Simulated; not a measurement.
## Formation energy and levels of the antisite Al_H in AlH3 (Fd-3m)

Charge states of Al_H in AlH3 (Fd-3m), set against the band edges. Model: a cell of 128 host atoms with 1 H taken out and 1 Al put in.

Program: an electronic-structure code. Level of theory: place-levels on LDA runs: charge-transition levels and formation energies with image-charge correction and potential alignment at the atomic sites. Results are calculated unless marked as measured.

## Step 1: The starting structure

The cell holds 128 atoms: 33 Al and 95 H. Its edges and angles: a = 12.656 Å, b = 12.656 Å, c = 12.656 Å, α = 60.0°, β = 60.0°, γ = 60.0°. It derives from AlH3 (space group Fd-3m). Nearest the centre at fractional (0.349, 0.349, 0.651): Al22 at 0.00 Å, Al19 at 1.71 Å, Al20 at 1.71 Å, H13 at 2.33 Å, H15 at 2.33 Å, H32 at 2.33 Å, H30 at 2.33 Å, H25 at 2.50 Å.

Screening for the image-charge correction: ε∞ = 3.71, ε0 = 7.72, computed on the host (DFPT, LDA).

The cell's shortest repeat is 12.7 Å.

## Step 2: Charge states

Levels follow from differences of total energies between charge states, each relaxed by itself.

Each atom starts 0.03 Å or so off its site in a random direction: a symmetric start keeps its symmetry, and would miss off-centre moves and Jahn–Teller distortions. Forces are taken at the zone centre alone. The cell holds 2 electrons more than the neutral one, with a uniform background that keeps it neutral on the whole.

One of the inputs; charge, spin and start change from state to state.

The input, qm2.relax/input.yaml:

```yaml
crystal:
  lattice:
    - [0.0, 4.47456488, 4.47456488]
    - [4.47456488, 0.0, 4.47456488]
    - [4.47456488, 4.47456488, 0.0]
  atoms:
    - { symbol: Al, position: [0.125, 0.625, 0.625] }
    - { symbol: Al, position: [0.625, 0.125, 0.625] }
    - { symbol: Al, position: [0.625, 0.625, 0.125] }
    - { symbol: Al, position: [0.625, 0.625, 0.625] }
    - { symbol: H, position: [0.30253662, 0.30253662, 0.69746338] }
    - { symbol: H, position: [0.69746338, 0.69746338, 0.30253662] }
    - { symbol: H, position: [0.30253662, 0.69746338, 0.30253662] }
    - { symbol: H, position: [0.69746338, 0.30253662, 0.69746338] }
    - { symbol: H, position: [0.69746338, 0.30253662, 0.30253662] }
    - { symbol: H, position: [0.30253662, 0.69746338, 0.69746338] }
    - { symbol: H, position: [0.94746338, 0.94746338, 0.55253662] }
    - { symbol: H, position: [0.55253662, 0.55253662, 0.94746338] }
    - { symbol: H, position: [0.94746338, 0.55253662, 0.94746338] }
    - { symbol: H, position: [0.55253662, 0.94746338, 0.55253662] }
    - { symbol: H, position: [0.55253662, 0.94746338, 0.94746338] }
    - { symbol: H, position: [0.94746338, 0.55253662, 0.55253662] }
  supercell: [2, 2, 2]
  defects: [{ substitution: { at: 21, symbol: Al } }]
total_charge: -2
basis:
  ecutwfc: 420
  xc_grid: 2
hamiltonian:
  xc: lda
kpoints:
  mp_grid: { grid: [1, 1, 1] }
scf:
  occupations: { method: fixed }
  max_iter: 60
output:
  forces: true
  charged_corrections: { epsilon: 3.71, static_epsilon: 7.72 }
relax:
  f_tol: 0.02
  max_steps: 80
  random_displacement: { amplitude: 0.03, seed: 447 }
checkpoint:
  write: "../qm2.relax.run"
  compress: false
  write_wavefunctions: true
  write_every: 100000
```

Command:

```
$ dft run input.yaml --threads 4 --pin off --max-ram 6594MiB --backend cpu --events-out ev --progress --plain --runs-dir out
```

The run of this state that the levels use, under LDA:

The input, qm2.point/input.yaml:

```yaml
crystal:
  checkpoint: "../qm2.relax.run"
  host: checkpoint
total_charge: -2
basis:
  ecutwfc: 420
  xc_grid: 2
hamiltonian:
  xc: lda
kpoints:
  mp_grid: { grid: [1, 1, 1] }
scf:
  occupations: { method: fermi_dirac, width: 0.01 }
  max_iter: 60
output:
  forces: true
  eigenvalues: true
  charged_corrections:
    epsilon: 3.71
    static_epsilon: 7.72
    defect_position: [0.347455, 0.347455, 0.652545]
  eigenstates: { localisation: true }
  populations: true
  band_densities: [{ bands: [v1, v1] }, { bands: [c1, c1] }]
  write_density: true
  write_potential: true
  volumetric_format: npy
  elf: true
checkpoint:
  write: "../qm2.point.run"
  compress: false
  write_wavefunctions: false
  write_every: 100000
```

Relaxations under LDA at the zone centre alone; times on 4 threads of Arm Neoverse V2, shared host:

```tsv
charge	moment (μB)	occupations	outcome	steps	largest displacement against the far atoms (Å)	time
−2	0	fixed	converged	13	1.73	61 s
−1	1	fixed	converged	18	1.64	2.7 min
0	0	fixed	not converged	2	-	29 s
0	0	fermi-dirac	converged	15	1.61	88 s
+1	1	fixed	converged	14	1.70	2.6 min
+2	0	fixed	converged	26	2.33	2.1 min
```

Single points under LDA at the zone centre alone; times on 4 threads of Arm Neoverse V2, shared host:

```tsv
charge	moment (μB)	occupations	outcome	time
−2	0	fermi-dirac	converged	14 s
−1	1	fermi-dirac	converged	34 s
0	0	fermi-dirac	converged	12 s
+1	1	fermi-dirac	converged	33 s
+2	0	fermi-dirac	converged	11 s
```

Distances (Å) from Al22 to the nearest atoms after relaxation with LDA:

```tsv
charge	moment (μB)	1.	2.	3.	4.	5.	6.
−2	0	H 2.34	H 2.34	H 2.35	H 2.35	Al 2.73	Al 2.73
−1	1	H 2.01	H 2.02	Al 2.63	H 2.67	H 2.67	Al 2.77
0	0	H 1.94	H 1.94	Al 2.61	H 2.76	H 2.76	H 2.77
+1	1	H 1.98	H 1.98	H 2.39	H 2.58	H 2.59	Al 2.69
+2	0	H 1.92	H 1.95	H 1.97	H 2.37	H 2.59	Al 2.80
```

## Step 3: Levels against the band edges, LDA

A charged cell interacts with its images and the background, and its potential has another zero than the host's. place-levels removes the first by a point-charge model, screened by the static dielectric constant since the ions have relaxed around the charge, and the second by comparing potentials at atoms far from the defect.

The host is a run of the defect-free crystal in the same cutoffs, grids and k-points, so that basis and sampling errors cancel in part in the differences. The host is run in a cell of 16 atoms on a matching mesh. Its band edges are searched through the zone by a band path, so the gap is smaller than, or equal to, that on the mesh. Chemical potentials are energies per atom of H (H2 molecule) and Al (fcc), run with the same functional and cutoff.

The input, levels.point.yaml:

```yaml
host:
  run: host.point.run
states: [qm2.point.run, qm1_M1.point.run, q0.point.run, qp1_M1.point.run, qp2.point.run]
geometry_from:
  qm2.point.run: qm2.relax.run
  qm1_M1.point.run: qm1_M1.relax.run
  q0.point.run: q0.relax_smeared.run
  qp1_M1.point.run: qp1_M1.relax.run
  qp2.point.run: qp2.relax.run
  host.point.run: host.relax.run
chemical_potentials:
  H:
    energy: -15.478237
    dataset: "<sha256 of the dataset>"
  Al:
    energy: -512.883432
    dataset: <sha256 of the dataset>
```

Command:

```
$ dft place-levels levels.point.yaml -- --threads 4 --pin off --max-ram 6594MiB
```

Numbers of over 12 decimals in the logs are rounded to 6 here.

The log of the run:

```text
[... repeated set-up lines and file paths are left out, and long positions are rounded to six places ...]
(+2/+1) 1.023 eV above the valence edge, 1.831 eV under the conduction edge; not on the lower envelope
(+1/0) 0.755 eV above the valence edge, 2.099 eV under the conduction edge; not on the lower envelope
(0/-1) 2.718 eV above the valence edge, 0.135 eV under the conduction edge
(-1/-2) 2.901 eV above the valence edge (+2.945 eV without the band-filling correction), in the conduction band
(+2/0) 0.889 eV above the valence edge, 1.965 eV under the conduction edge: charges between them are lowest nowhere
formation energy of charge +2: +0.405 eV with the Fermi level at the valence edge
formation energy of charge +1: +1.427 eV with the Fermi level at the valence edge
formation energy of charge 0: +2.182 eV with the Fermi level at the valence edge
formation energy of charge -1: +4.900 eV with the Fermi level at the valence edge
formation energy of charge -2: +7.801 eV with the Fermi level at the valence edge
  edges by lda, gap 2.854 eV; the host is sampled to repeats of 12.66 Å
  the defect's cells are sampled to repeats of 12.66 Å, like sampling
  charge +2: -18408.0335 eV with its correction of +1.095 eV, at epsilon 7.72, aligned at sites: +0.0698 eV, mean over 6 atomic sites at or beyond 6.33 Å from the defect at [0.3475, 0.3475, 0.6525], with +0.000000 for the charge's moments and without [...]
  charge +1: -18407.0799 eV with its correction of +0.346 eV, at epsilon 7.72, aligned at sites: +0.1075 eV, mean over 6 atomic sites at or beyond 6.33 Å from the defect at [0.3475, 0.3475, 0.6525], with +0.000000 for the charge's moments and without [...]
  charge 0: +0.000 eV for its dipole among its images, +0.000 omitted
  charge -1: -18403.7450 eV with its correction of -0.039 eV, at epsilon 7.72, aligned at sites: +0.2777 eV, mean over 6 atomic sites at or beyond 6.33 Å from the defect at [0.3475, 0.3475, 0.6525], with +0.000000 for the charge's moments and without [...]
  charge -2: -18400.8686 eV with its correction of +0.113 eV, at epsilon 7.72, aligned at sites: +0.4212 eV, mean over 6 atomic sites at or beyond 6.33 Å from the defect at [0.3475, 0.3475, 0.6525], with +0.000000 for the charge's moments and without [...]
  of states[4] (qp2.point.run): how wide its charge is, is not read beside other atoms or cores, and a band state would take no correction. [...]
  of states[3] (qp1_M1.point.run): how wide its charge is, is not read beside other atoms or cores, and a band state would take no correction. [...]
  of states[2] (q0.point.run): its only k-point is the zone centre, where a defect's energies can be off by tenths of an eV or more: see "From the zone centre to a mesh" in the quickstart
  of states[1] (qm1_M1.point.run): how wide its charge is, is not read beside other atoms or cores, and a band state would take no correction. [...]
  of states[0] (qm2.point.run): how wide its charge is, is not read beside other atoms or cores, and a band state would take no correction. [...]
```

Elapsed: 0.4 s, on 4 threads of Arm Neoverse V2, shared host.

Under LDA the gap is 2.85 eV, (+2/+1) 1.02, (+1/0) 0.75, (0/−1) 2.72, (−1/−2) 2.90 (outside the gap) (with band filling) eV; the steps are inverted, so the lowest state changes at (+2/0) 0.89 eV.

Levels between the charges placed, in eV above the valence top:

```tsv
	gap (eV)	(+2/+1)	(+1/0)	(0/−1)	(−1/−2)
LDA	2.85	1.02	0.75	2.72	2.90
```

Corrections by state:

```tsv
charge	moment (μB)	image terms and alignment (eV)	band filling (eV)	ε used	over the lowest of its charge, as the program ranks them, band filling apart (eV)
+2	0.0	1.095	-	7.72	0.000
+1	1.0	0.346	-	7.72	0.000
0	0.0	0.000	-	-	0.000
−1	1.0	-0.039	-	7.72	0.000
−2	0.0	0.113	-0.045	7.72	0.000
```

From the program's caveats on the states, each cut to its opening words:

- charge +2, +1 (1 μB), −1 (1 μB), −2: how wide its charge is, is not read beside other atoms or cores, and a band state would take no correction
- charge +2, +1 (1 μB), 0, −1 (1 μB), −2: its only k-point is the zone centre, where a defect's energies can be off by tenths of an eV or more
- charge +2: its alignment with the host at atomic sites is doubtful: the mean over the far sites moves by +0.1034 eV from their farther parts to their nearer, more than [...]
- charge +2: its displacements don't fall off away from the defect: farther atoms stand 0.052 Å off the host's places
- charge +1 (1 μB): its alignment with the host at atomic sites is doubtful: the mean over the far sites moves by +0.0581 eV from their farther parts to their nearer, more than [...]
- charge +1 (1 μB): its displacements don't fall off away from the defect: farther atoms stand 0.018 Å off the host's places
- charge −1 (1 μB): its alignment with the host at atomic sites is doubtful: the mean over the far sites moves by +0.1313 eV from their farther parts to their nearer, more than [...]
- charge −2: a band-filling correction moves a carrier to the host's band edge, which changes its energy by -0.045 eV
- charge −2: its alignment with the host at atomic sites is doubtful: the mean over the far sites moves by +0.2367 eV from their farther parts to their nearer, more than [...]

Chemical potentials of the elements' reference phases, run alike. Formation energy by charge state (elemental references; gap 2.85 eV):

```tsv
charge	at valence top (eV)	at conduction bottom (eV)	correction included (eV)
+2	0.40	6.11	1.10
+1	1.43	4.28	0.35
0	2.18	2.18	0.00
−1	4.90	2.05	-0.04
−2	7.80	2.09	0.07
```

| Fermi level (eV) | lowest formation energy (eV) |
| --- | --- |
| 0.00 | 0.40 |
| 0.26 | 0.92 |
| 0.52 | 1.44 |
| 0.78 | 1.96 |
| 1.04 | 2.18 |
| 1.30 | 2.18 |
| 1.56 | 2.18 |
| 1.82 | 2.18 |
| 2.08 | 2.18 |
| 2.34 | 2.18 |
| 2.59 | 2.18 |
| 2.85 | 2.05 |

## Step 4: Levels against the band edges, r2SCAN

r2SCAN on the same structure is run to see how far the result rests on the functional, though not on the errors that semilocal functionals share.

qm2.r2scan/input.yaml, as its differences from qm2.point/input.yaml of step 2:

```diff
@@ -5,6 +5,6 @@
 basis:
-  ecutwfc: 420
+  ecutwfc: 500
   xc_grid: 2
 hamiltonian:
-  xc: lda
+  xc: r2scan
 kpoints:
@@ -27,5 +27,4 @@
   volumetric_format: npy
-  elf: true
 checkpoint:
-  write: "../qm2.point.run"
+  write: "../qm2.r2scan.run"
   compress: false
```

Elapsed: 26 s, on 4 threads; peak memory 2.1 GiB; 90 s of CPU time.

The input, levels.r2scan.yaml:

```yaml
host:
  run: host.r2scan.run
states: [qm2.r2scan.run, qm1_M1.r2scan.run, q0.r2scan.run, qp1_M1.r2scan.run, qp2.r2scan.run]
geometry_from:
  qm2.r2scan.run: qm2.relax.run
  qm1_M1.r2scan.run: qm1_M1.relax.run
  q0.r2scan.run: q0.relax_smeared.run
  qp1_M1.r2scan.run: qp1_M1.relax.run
  qp2.r2scan.run: qp2.relax.run
  host.r2scan.run: host.relax.run
chemical_potentials:
  H:
    energy: -15.945667
    dataset: "<sha256 of the dataset>"
  Al:
    energy: -540.416008
    dataset: <sha256 of the dataset>
```

Command:

```
$ dft place-levels levels.r2scan.yaml -- --threads 4 --pin off --max-ram 6594MiB
```

The log of the run:

```text
(+2/+1) 1.310 eV above the valence edge, 2.563 eV under the conduction edge
(+1/0) 1.377 eV above the valence edge, 2.497 eV under the conduction edge
(0/-1) 3.677 eV above the valence edge, 0.196 eV under the conduction edge
(-1/-2) 3.986 eV above the valence edge, in the conduction band
formation energy of charge +2: -0.001 eV with the Fermi level at the valence edge
formation energy of charge +1: +1.310 eV with the Fermi level at the valence edge
formation energy of charge 0: +2.686 eV with the Fermi level at the valence edge
formation energy of charge -1: +6.364 eV with the Fermi level at the valence edge
formation energy of charge -2: +10.349 eV with the Fermi level at the valence edge
  edges by r2scan, gap 3.874 eV; the host is sampled to repeats of 12.66 Å
[... the lines on each state left out ...]
```

It took 0.33 s on 4 threads.

Under r2SCAN the gap is 3.87 eV, (+2/+1) 1.31, (+1/0) 1.38, (0/−1) 3.68, (−1/−2) 3.99 (outside the gap) eV; the stage before (LDA) gave a gap of 2.85 eV and levels within 1.09 eV of these.

## Step 5: Levels against the band edges, PBEsol

PBEsol on the same structure is run to see how far the result rests on the functional, though not on the errors that semilocal functionals share.

The input, qm2.pbesol/input.yaml:

```yaml
crystal:
  checkpoint: "../qm2.relax.run"
  host: checkpoint
total_charge: -2
basis:
  ecutwfc: 420
  xc_grid: 2
hamiltonian:
  xc: pbesol
kpoints:
  mp_grid: { grid: [1, 1, 1] }
scf:
  occupations: { method: fermi_dirac, width: 0.01 }
  max_iter: 60
output:
  forces: true
  eigenvalues: true
  charged_corrections:
    epsilon: 3.71
    static_epsilon: 7.72
    defect_position: [0.347455, 0.347455, 0.652545]
checkpoint:
  read: "../qm2.relax.run"
  write: "../qm2.pbesol.run"
  compress: false
  write_wavefunctions: false
  write_every: 100000
```

Elapsed: 9.3 s, on 4 threads; peak memory 1.4 GiB; 35 s of CPU time.

The input, levels.pbesol.yaml:

```yaml
host:
  run: host.pbesol.run
states: [qm2.pbesol.run, qm1_M1.pbesol.run, q0.pbesol.run, qp1_M1.pbesol.run, qp2.pbesol.run]
geometry_from:
  qm2.pbesol.run: qm2.relax.run
  qm1_M1.pbesol.run: qm1_M1.relax.run
  q0.pbesol.run: q0.relax_smeared.run
  qp1_M1.pbesol.run: qp1_M1.relax.run
  qp2.pbesol.run: qp2.relax.run
  host.pbesol.run: host.relax.run
chemical_potentials:
  H:
    energy: -15.609288
    dataset: "<sha256 of the dataset>"
  Al:
    energy: -524.553864
    dataset: <sha256 of the dataset>
```

Command:

```
$ dft place-levels levels.pbesol.yaml -- --threads 4 --pin off --max-ram 6594MiB
```

The log of the run:

```text
[...]
(0/-1) 2.866 eV above the valence edge, 0.170 eV under the conduction edge
[...]
formation energy of charge +2: +0.376 eV with the Fermi level at the valence edge
formation energy of charge +1: +1.410 eV with the Fermi level at the valence edge
formation energy of charge 0: +2.273 eV with the Fermi level at the valence edge
formation energy of charge -1: +5.139 eV with the Fermi level at the valence edge
formation energy of charge -2: +8.218 eV with the Fermi level at the valence edge
  edges by pbesol, gap 3.036 eV; the host is sampled to repeats of 12.66 Å
[... the lines on each state left out ...]
```

Elapsed: 0.32 s, on 4 threads.

Under PBEsol the gap is 3.04 eV, (+2/+1) 1.03, (+1/0) 0.86, (0/−1) 2.87, (−1/−2) 3.08 (outside the gap) (with band filling) eV; the steps are inverted, so the lowest state changes at (+2/0) 0.95 eV; the stage before (r2SCAN) gave a gap of 3.87 eV and levels within 0.91 eV of these.

## Step 6: What a wrong or other choice does

A choice is tested by changing it alone.

levels.try0.yaml is levels.point.yaml with these lines changed:

```diff
+epsilon: 4.93
+static_epsilon: 10.27
```

Command:

```
$ dft place-levels levels.try0.yaml -- --threads 4 --pin off --max-ram 6594MiB
```

The log of the run:

```text
[...]
(0/-1) 2.680 eV above the valence edge, 0.174 eV under the conduction edge
(-1/-2) 2.831 eV above the valence edge, 0.023 eV under the conduction edge
[...]
formation energy of charge +2: +0.252 eV with the Fermi level at the valence edge
formation energy of charge +1: +1.389 eV with the Fermi level at the valence edge
formation energy of charge 0: +2.182 eV with the Fermi level at the valence edge
formation energy of charge -1: +4.862 eV with the Fermi level at the valence edge
formation energy of charge -2: +7.693 eV with the Fermi level at the valence edge
  edges by lda, gap 2.854 eV; the host is sampled to repeats of 12.66 Å
[... the lines on each state left out ...]
```

Elapsed: 0.33 s, on 4 threads of Arm Neoverse V2, shared host.

The change: dielectric constants a third too high.

Levels in eV above the valence top; the changed ones are not the defect's:

```tsv
	gap (eV)	(+2/+1)	(+1/0)	(0/−1)	(−1/−2)
changed	2.85	1.14	0.79	2.68	2.83
as set up	2.85	1.02	0.75	2.72	2.90
```

The largest shift is 0.11 eV, band-filling terms included.

## Step 7: Cost and result

Levels between neighbouring charges, in eV above each run's own valence top:

```tsv
	gap (eV)	(+2/+1)	(+1/0)	(0/−1)	(−1/−2)	CPU time a state at this stage (restarts are quicker than cold starts)
LDA, zone centre alone	2.85	1.02	0.75	2.72	2.90	76 s
r2SCAN on LDA structures, zone centre alone	3.87	1.31	1.38	3.68	3.99	3.2 min
PBEsol on LDA structures, zone centre alone	3.04	1.03	0.86	2.87	3.08	50 s
```

## Step 8: Summary of results

- gap of the host: 2.85 eV (LDA)
- level (plus 2/plus 1): 1.02 eV above the valence top, not a change between lowest states
- level (plus 1/0): 0.75 eV above the valence top, not a change between lowest states
- level (0/minus 1): 2.72 eV above the valence top
- level (minus 1/minus 2): 2.90 eV above the valence top, past the conduction bottom (2.95 eV above the valence top without the band-filling term)
- level (plus 2/0): 0.89 eV above the valence top
- lowest of the charges placed, just above the valence top (0.02 eV): +2
- lowest of the charges placed, just below the conduction bottom (0.02 eV): −1
- lowest formation energy at mid-gap of the charges run, elemental references: 2.18 eV

What this shows: Of the charges placed (−2, −1, 0, +1 and +2), the lowest changes at 0.89 eV (+2/0) and 2.72 eV (0/−1) above the valence top, in a gap of 2.85 eV. (+2/0) passes over charge +1, which lies 0.13 eV above the two there; a lower structure or spin state of it, if missed, would change that. (0/−1) lies 0.14 eV from a band edge, less than the doubt on such levels. Charges above +2 were not placed, so these runs say nothing of levels that involve them. States placed: +2 at 0 μB; +1 at 1 μB; 0 at 0 μB; −1 at 1 μB; −2 at 0 μB. Other spin states or structures, where not listed, weren't placed. The program finds carriers beyond a band edge of the host and adds a band-filling term at charge −2 (-0.04 eV); steps to such a charge show no bound level, and a defect level inside a band would be read the same way. At charge −2, −1, 0, +1 and +2 the atom put in ends up to 2.3 Å from its starting place, so the name tells the start alone and the levels can join different sites. The program doubts the alignment of potentials for at least one state, a sign that the cell is small. What this leaves open: sampling at the zone centre alone can move energies of charged and open-shell states by tenths of an eV or more in cells of this size; LDA makes the gap too small and tends to spread out bound carriers.

[Logs are printed without paths, hosts, clocks, repeated set-up lines and the standing remarks that a program may print on its own settings, such as how far it seeks lower states.]

[Hosts, paths, dates, database ids (printed as entryN), source tags and the programs' standing remarks are cut or masked in the printed files.]

[Where a table of states has a column of steps, it counts the stored structures, which are thinned; the runs took as many ionic steps or more.]

[A defect's name tells the site on which it was built; relaxed atoms can leave that site.]

[For some hosts the program warned that the k-mesh of the response run may be too coarse for force constants and the static dielectric constant; such warnings are not shown here.]
